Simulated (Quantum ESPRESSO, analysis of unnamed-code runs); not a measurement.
# Al2HgS4 (Fd-3m), nudged elastic band: V_S hop (3.2 Å) (q = +2) (Quantum ESPRESSO)

How high is the barrier when S changes place in Al2HgS4 (Fd-3m)? The case: V_S hop (3.2 Å), charge +2, in a cell of 56 host atoms with 1 S taken out.

Calculated with Quantum ESPRESSO 7.5; Quantum ESPRESSO plane-wave DFT, PBEsol, GBRV 1.5 PBEsol potentials; nudged elastic band between two relaxed defect structures at fixed charge in a uniform background.

This is a report of a sequence of runs, with most program output left out.

**1. Starting point**

The cell holds 55 atoms: 16 Al, 8 Hg and 31 S. Its edges and angles: a = 10.273 Å, b = 10.273 Å, c = 10.273 Å, α = 90.0°, β = 90.0°, γ = 90.0°. It derives from Al2HgS4 (space group Fd-3m). Nearest the centre at fractional (0.640, 0.750, 0.250): S48 at 1.62 Å, Al16 at 1.82 Å, Al4 at 1.84 Å, S55 at 2.76 Å, S44 at 2.78 Å, Al12 at 3.02 Å, Al8 at 3.02 Å, S26 at 3.25 Å. The cell carries charge +2.

The cell's shortest repeat is 10.3 Å.

**2. Relaxation of the start point, charge +2**

A barrier is counted from a minimum, so both ends are relaxed first. Small random displacements break the symmetry of the ideal sites, so that the defect can distort if it gains by it. The charge of +2 is set by the electron count, and a uniform background keeps the cell neutral.

Contents of pw.in:

```
&CONTROL
  calculation = 'relax'
  prefix = 'pwscf'
  outdir = './tmp'
  pseudo_dir = './pseudo'
  tprnfor = .true.
  disk_io = 'low'
  nstep = 70
  forc_conv_thr = 0.0012
  etot_conv_thr = 0.0001
/
&SYSTEM
  ibrav = 0
  nat = 55
  ntyp = 3
  ecutwfc = 40
  ecutrho = 324
  nbnd = 168
  occupations = 'fixed'
  tot_charge = 2
  nosym = .true.
/
&ELECTRONS
  conv_thr = 6d-08
  electron_maxstep = 100
  mixing_beta = 0.5
/
&IONS
  ion_dynamics = 'bfgs'
/
ATOMIC_SPECIES
Al    26.9815 al_pbesol_v1.uspp.F.UPF
Hg   200.5920 hg_pbesol_v1.uspp.F.UPF
S     32.0600 s_pbesol_v1.4.uspp.F.UPF
CELL_PARAMETERS angstrom
  10.2731096174    0.0000000000    0.0000000000
   0.0000000000   10.2731096174    0.0000000000
   0.0000000000    0.0000000000   10.2731096174
ATOMIC_POSITIONS crystal
Al     0.1250000000    0.3750000000    0.3750000000
Al     0.1250000000    0.8750000000    0.8750000000
Al     0.6250000000    0.3750000000    0.8750000000
Al     0.6232480932    0.8748273957    0.3773299921
Al     0.3750000000    0.1250000000    0.3750000000
Al     0.3750000000    0.6250000000    0.8750000000
Al     0.8750000000    0.1250000000    0.8750000000
Al     0.8731780231    0.6238403259    0.3769655505
[... 43 atom lines left out ...]
S      0.3601433938    0.3601433938    0.3601433938
S      0.3601433938    0.8601433938    0.8601433938
S      0.8601433938    0.3601433938    0.8601433938
S      0.8593690924    0.8618638977    0.3579144577
K_POINTS gamma
```

Launch:

```bash
OMP_NUM_THREADS=1 mpirun -n 4 pw.x -in pw.in > pw.out
```

Run time: 15 min. Hardware: 4 MPI ranks of Arm Neoverse V1, shared host; peak memory 2.2 GiB.

Relaxation path:

| step | energy less that of the first step (eV) |
| --- | --- |
| 0 | 0.0000 |
| 1 | -0.4660 |
| 2 | -0.8352 |
| 3 | -1.1672 |
| 4 | -1.3014 |
| 5 | -1.3727 |
| 6 | -1.4477 |
| 7 | -1.5326 |
| 8 | -1.6031 |
| 9 | -1.6334 |
| 10 | -1.6689 |
| 11 | -1.6997 |
| 12 | -1.7097 |
| 13 | -1.7178 |
| 14 | -1.7231 |
| 15 | -1.7273 |
| 16 | -1.7299 |
| 17 | -1.7321 |
| 18 | -1.7338 |
| 19 | -1.7348 |

The atoms that moved most (Å):

| atom | dx | dy | dz | length |
| --- | --- | --- | --- | --- |
| Hg24 | -0.353 | -0.352 | 0.332 | 0.599 |
| Al8 | 0.356 | 0.004 | -0.013 | 0.357 |
| Al4 | 0.011 | 0.340 | -0.016 | 0.340 |
| Al16 | 0.005 | -0.028 | -0.320 | 0.322 |
| S34 | 0.193 | 0.014 | -0.013 | 0.194 |
| S35 | -0.015 | 0.190 | -0.021 | 0.192 |
| S36 | 0.020 | -0.009 | -0.174 | 0.175 |
| S55 | -0.084 | -0.110 | 0.091 | 0.166 |

Neighbours of S48 at the end:

| atom | distance (Å) |
| --- | --- |
| Al16 | 2.404 |
| Al4 | 2.405 |
| Al12 | 2.457 |
| Hg23 | 2.531 |
| S55 | 3.167 |
| S44 | 3.168 |
| S26 | 3.523 |
| S38 | 3.524 |

Read from the output:

- highest filled level: 6.264 eV
- lowest empty level: 7.523 eV
- r.m.s. move of the farther half of the atoms: 0.06544 Å
- largest move from the ideal geometry of this structure, a common shift of the far atoms taken out: 0.6240 Å

The relaxation gained 1.735 eV and ended with a largest force component of 0.024 eV/Å.

**3. Relaxation of the end point, charge +2**

The end point is relaxed in the same cell and settings, so that the two energies compare. Atoms more than 3.2 Å from the middle of the hop start where the first relaxation left them, the nearer ones on or close to their ideal places, with small random displacements.

Contents of pw.in:

```
&CONTROL
  calculation = 'relax'
  prefix = 'pwscf'
  outdir = './tmp'
  pseudo_dir = './pseudo'
  tprnfor = .true.
  disk_io = 'low'
  nstep = 70
  forc_conv_thr = 0.0012
  etot_conv_thr = 0.0001
/
&SYSTEM
  ibrav = 0
  nat = 55
  ntyp = 3
  ecutwfc = 40
  ecutrho = 324
  nbnd = 168
  occupations = 'fixed'
  tot_charge = 2
  nosym = .true.
/
&ELECTRONS
  conv_thr = 6d-08
  electron_maxstep = 100
  mixing_beta = 0.5
/
&IONS
  ion_dynamics = 'bfgs'
/
ATOMIC_SPECIES
Al    26.9815 al_pbesol_v1.uspp.F.UPF
Hg   200.5920 hg_pbesol_v1.uspp.F.UPF
S     32.0600 s_pbesol_v1.4.uspp.F.UPF
CELL_PARAMETERS angstrom
  10.2731096174    0.0000000000    0.0000000000
   0.0000000000   10.2731096174    0.0000000000
   0.0000000000    0.0000000000   10.2731096174
ATOMIC_POSITIONS crystal
Al     0.1243158953    0.3726227232    0.3744595299
Al     0.1229156890    0.8746603957    0.8758482531
[... 1 atom line left out ...]
Al     0.6252393366    0.8740746940    0.3751845635
[... 3 atom lines left out ...]
Al     0.8754617823    0.6254906833    0.3757025126
[... 3 atom lines left out ...]
Al     0.8747973758    0.8744017945    0.1242593040
[... 3 atom lines left out ...]
Al     0.6256029690    0.6250884447    0.1257590408
[... 1 atom line left out ...]
Hg     0.2572534738    0.7597714475    0.2402672892
[... 4 atom lines left out ...]
Hg     0.4995091093   -0.0019844037    0.0012759949
[... 2 atom lines left out ...]
S      0.3921427039    0.6084884124    0.1089845173
[... 4 atom lines left out ...]
S      0.6075376064    0.3930519752    0.1095286924
[... 6 atom lines left out ...]
S      0.3917656450    0.8910330315    0.3895758469
[... 5 atom lines left out ...]
S      0.8603229387    0.6407044400    0.1394133519
[... 3 atom lines left out ...]
S      0.6403958559    0.6411031584    0.3598420732
[... 6 atom lines left out ...]
S      0.8601792014    0.8592557998    0.3597453592
K_POINTS gamma
```

Run time: 19 min. Hardware: 4 MPI ranks; peak memory 2.3 GiB.

Step by step (22 of 26):

| step | energy less that of the first step (eV) |
| --- | --- |
| 0 | 0.0000 |
| 1 | -0.4005 |
| 2 | -0.7606 |
| 4 | -1.4271 |
| 5 | -1.5235 |
| 6 | -1.6304 |
| 7 | -1.7576 |
| 8 | -1.8802 |
| 10 | -2.0020 |
| 11 | -2.0649 |
| 12 | -2.1104 |
| 13 | -2.1252 |
| 14 | -2.1388 |
| 15 | -2.1534 |
| 17 | -2.1734 |
| 18 | -2.1804 |
| 19 | -2.1853 |
| 20 | -2.1883 |
| 21 | -2.1903 |
| 23 | -2.1938 |
| 24 | -2.1951 |
| 25 | -2.1960 |

The atoms that moved most (Å):

| atom | dx | dy | dz | length |
| --- | --- | --- | --- | --- |
| Hg23 | -0.362 | 0.386 | -0.380 | 0.652 |
| Hg24 | 0.353 | 0.374 | -0.363 | 0.629 |
| Al16 | -0.031 | -0.343 | -0.013 | 0.345 |
| Al4 | -0.027 | 0.014 | 0.340 | 0.341 |
| Al12 | 0.326 | 0.014 | -0.001 | 0.326 |
| Hg18 | 0.004 | -0.196 | 0.195 | 0.276 |
| Hg19 | -0.005 | -0.182 | 0.195 | 0.267 |
| Hg20 | -0.005 | -0.195 | 0.182 | 0.267 |

Neighbours of S48 at the end:

| atom | distance (Å) |
| --- | --- |
| Al16 | 2.405 |
| Al4 | 2.405 |
| Al8 | 2.457 |
| Hg24 | 2.541 |
| S55 | 3.163 |
| S44 | 3.163 |
| S38 | 3.526 |
| S26 | 3.526 |

Numbers from this step:

- highest filled level: 6.265 eV
- lowest empty level: 7.524 eV
- r.m.s. move of the farther half of the atoms: 0.06746 Å
- largest move from the ideal geometry of this structure, a common shift of the far atoms taken out: 0.6076 Å

The relaxation gained 2.196 eV and ended with a largest force component of 0.026 eV/Å. The end lies within 1 meV of the start.

**4. Nudged elastic band, charge +2**

3 movable images are laid between the ends by interpolation. Each image feels the true force across the path and a spring force along it. The highest image is set to climb to the top of the path.

This step: Quantum ESPRESSO plane-wave DFT, PBEsol, GBRV 1.5 PBEsol potentials; nudged elastic band between two relaxed defect structures at fixed charge in a uniform background.

Contents of neb.in:

```
BEGIN
BEGIN_PATH_INPUT
&PATH
  restart_mode = 'from_scratch'
  string_method = 'neb'
  nstep_path = 45
  ds = 1.5
  opt_scheme = 'broyden'
  num_of_images = 5
  k_max = 0.3
  k_min = 0.2
  CI_scheme = 'auto'
  path_thr = 0.05
/
END_PATH_INPUT
BEGIN_ENGINE_INPUT
&CONTROL
  prefix = 'pwscf'
  outdir = './tmp'
  pseudo_dir = './pseudo'
  disk_io = 'low'
/
&SYSTEM
  ibrav = 0
  nat = 55
  ntyp = 3
  ecutwfc = 40
  ecutrho = 324
  nbnd = 168
  occupations = 'fixed'
  tot_charge = 2
  nosym = .true.
/
&ELECTRONS
  conv_thr = 6d-08
  electron_maxstep = 100
  mixing_beta = 0.5
/
ATOMIC_SPECIES
Al    26.9815 al_pbesol_v1.uspp.F.UPF
Hg   200.5920 hg_pbesol_v1.uspp.F.UPF
S     32.0600 s_pbesol_v1.4.uspp.F.UPF
CELL_PARAMETERS angstrom
  10.2731096174    0.0000000000    0.0000000000
   0.0000000000   10.2731096174    0.0000000000
   0.0000000000    0.0000000000   10.2731096174
BEGIN_POSITIONS
FIRST_IMAGE
ATOMIC_POSITIONS crystal
Al     0.1254695749    0.3725278256    0.3745697295
Al     0.1240693686    0.8745654980    0.8759584527
Al     0.6255661793    0.3724960330    0.8745316828
Al     0.6242711606    0.9078841064    0.3757288789
Al     0.3726024175    0.1255860645    0.3744965138
Al     0.3725605836    0.6255671542    0.8745004034
Al     0.8745601581    0.1240156814    0.8759890635
Al     0.9078680728    0.6242450937    0.3756830384
Al     0.3731596551    0.3732927236    0.1187846225
Al     0.3732568714    0.8812148254    0.6267492569
Al     0.8812004902    0.3732314982    0.6267731770
Al     0.8708059168    0.8707243152    0.1291949466
Al     0.1240912796    0.1240262510    0.1255168743
Al     0.1254670324    0.6255636217    0.6274686443
Al     0.6255220684    0.1254703901    0.6274702628
Al     0.6243069819    0.6242916870    0.0921151342
Hg     0.2470757598    0.2470790367    0.7529530365
Hg     0.2584071534    0.7596765498    0.2403774888
Hg     0.7596564427    0.2583185937    0.2402755823
Hg     0.7596874247    0.7596921070    0.7416844963
Hg    -0.0022845875   -0.0022234444    0.4997997985
Hg    -0.0020282030    0.5000715558    0.0020780137
Hg     0.5000903846   -0.0021833763    0.0021666166
Hg     0.4650578558    0.4650223644    0.5350505664
S      0.3901154497    0.1134856688    0.6098881888
S      0.3933454501    0.6093646098    0.1090488509
S      0.8884137709    0.1059431663    0.1116115198
S      0.8909447146    0.6093741879    0.6066908788
S      0.1134224590    0.3901634388    0.6099650674
S      0.1059608953    0.8883859004    0.1116046124
S      0.6094396964    0.3933112955    0.1091270830
S      0.6094047265    0.8909562424    0.6066201322
S      0.1092162756    0.1091969031    0.8908182807
S      0.1289507370    0.6114795568    0.3885684425
S      0.6114999703    0.1289694772    0.3885509874
S      0.6114512663    0.6114164308    0.8710126871
S      0.3901685773    0.3901515117    0.8865702096
S      0.3932779282    0.8910411147    0.3905851212
S      0.8909856168    0.3932571426    0.3906012497
S      0.8883676571    0.8883630855    0.8941210544
S      0.3596302116    0.1387944029    0.1397365460
S      0.3588292045    0.6439037587    0.6411169726
S      0.8603110050    0.1387141190    0.6405286882
S      0.8512136618    0.6331148236    0.1487689572
S      0.1387729925    0.3595786164    0.1397840578
S      0.1387241569    0.8602431671    0.6404539600
S      0.6438763430    0.3587959066    0.6412223937
S      0.6332303789    0.8512111299    0.1487663086
S      0.1368948200    0.1368421305    0.3608767923
S      0.1369466958    0.6391973746    0.8631598566
S      0.6391706208    0.1368498694    0.8631429045
S      0.3588083586    0.3588398027    0.3561968305
S      0.3595631420    0.8603035892    0.8612314571
S      0.8602785350    0.3595189474    0.8613231150
S      0.8512232636    0.8511354625    0.3667747817
INTERMEDIATE_IMAGE
ATOMIC_POSITIONS crystal
Al     0.1249486455    0.3733970068    0.3743543432
Al     0.1245052895    0.8744044174    0.8752103270
[... 53 atom lines left out ...]
INTERMEDIATE_IMAGE
ATOMIC_POSITIONS crystal
Al     0.1244277160    0.3742661880    0.3741389568
Al     0.1249412104    0.8742433367    0.8744622013
[... 53 atom lines left out ...]
INTERMEDIATE_IMAGE
ATOMIC_POSITIONS crystal
Al     0.1239067865    0.3751353692    0.3739235705
Al     0.1253771313    0.8740822560    0.8737140755
[... 53 atom lines left out ...]
LAST_IMAGE
ATOMIC_POSITIONS crystal
Al     0.1233858570    0.3760045505    0.3737081841
Al     0.1258130522    0.8739211753    0.8729659498
[... 1 atom line left out ...]
Al     0.6234284342    0.8751191998    0.4086755641
[... 3 atom lines left out ...]
Al     0.8700431870    0.6285483122    0.3714906226
[... 3 atom lines left out ...]
Al     0.9073707692    0.8754153499    0.1245824214
[... 3 atom lines left out ...]
Al     0.6234534212    0.5913424244    0.1249038698
[... 1 atom line left out ...]
Hg     0.2584798038    0.7403876244    0.2596508125
[... 4 atom lines left out ...]
Hg     0.4650592501    0.0352802754   -0.0352649440
[... 2 atom lines left out ...]
S      0.3925820936    0.6085460907    0.1096281058
[... 5 atom lines left out ...]
S      0.6111208379    0.8883572784    0.6296632402
[... 5 atom lines left out ...]
S      0.3926191890    0.8903832016    0.3914815259
[... 5 atom lines left out ...]
S      0.8501167483    0.6487190398    0.1340211500
[... 3 atom lines left out ...]
S      0.6324965707    0.6481783861    0.3518131192
[... 6 atom lines left out ...]
S      0.8501100789    0.8659759418    0.3513053393
END_POSITIONS
K_POINTS gamma
END_ENGINE_INPUT
END
```

Launch:

```bash
OMP_NUM_THREADS=1 mpirun -n 4 neb.x -ni 2 -inp neb.in > neb.out
```

Wall time 2.1 h (4 MPI ranks); peak memory 3.8 GiB.

The path, image by image:

| image | path (Å) | energy (eV) | S48: x, y, z (Å) |
| --- | --- | --- | --- |
| 0 | 0.000 | 0.0000 | 6.505, 8.745, 1.528 |
| 1 | 1.111 | 0.8011 | 6.114, 8.277, 1.996 |
| 2 | 2.027 | 1.2763 | 5.871, 7.703, 2.570 |
| 3 | 2.939 | 0.8051 | 6.111, 7.132, 3.142 |
| 4 | 4.044 | 0.0004 | 6.498, 6.659, 3.614 |

Numbers from this step:

```yaml
barrier_forward: 1.276 eV
barrier_backward: 1.276 eV
end_less_start: 3.64e-4 eV
hop_length: 2.950 Å
```

The band met its tolerance of 0.05 eV/Å after 28 iterations, with image 2 on top (the start counts as 0). S48, which moves farthest between the ends, has 3 Al at 2.40 to 2.46 Å and 1 Hg at 2.53 Å nearest at the start and 2 Al at 2.20 Å at the top.

**5. Summary of results**

- barrier forward: 1.28 eV
- barrier backward: 1.28 eV
- end less start: 0.00 eV
- hop length: 2.95 Å
- band iterations, as the log counts them: 28

What this shows: The top of the band lies 1.28 eV above the start and 1.28 eV above the end, which are alike in energy and neighbours. With an assumed prefactor of 1e13 per second it gives one hop a second along this one path at about 490 K; whether such hops link up through the crystal wasn't checked. At the top S48 stands 2.20 Å from its nearest Al, 0.20 Å closer than at the start. The order of the top as a saddle was not checked for all atoms, so a bent path could be lower. No image-charge correction is applied; it largely cancels along a path if the charge stays localised alike. Limits: sampling at the zone centre alone can move energies of charged and open-shell states by tenths of an eV or more in cells of this size; spin–orbit coupling, which can matter with heavy atoms, is left out.

[Logs are printed without paths, hosts, clocks, repeated set-up lines and the standing remarks that a program may print on its own settings, such as how far it seeks lower states.]

[Hosts, paths, dates, database ids (printed as entryN), source tags and the programs' standing remarks are cut or masked in the printed files.]
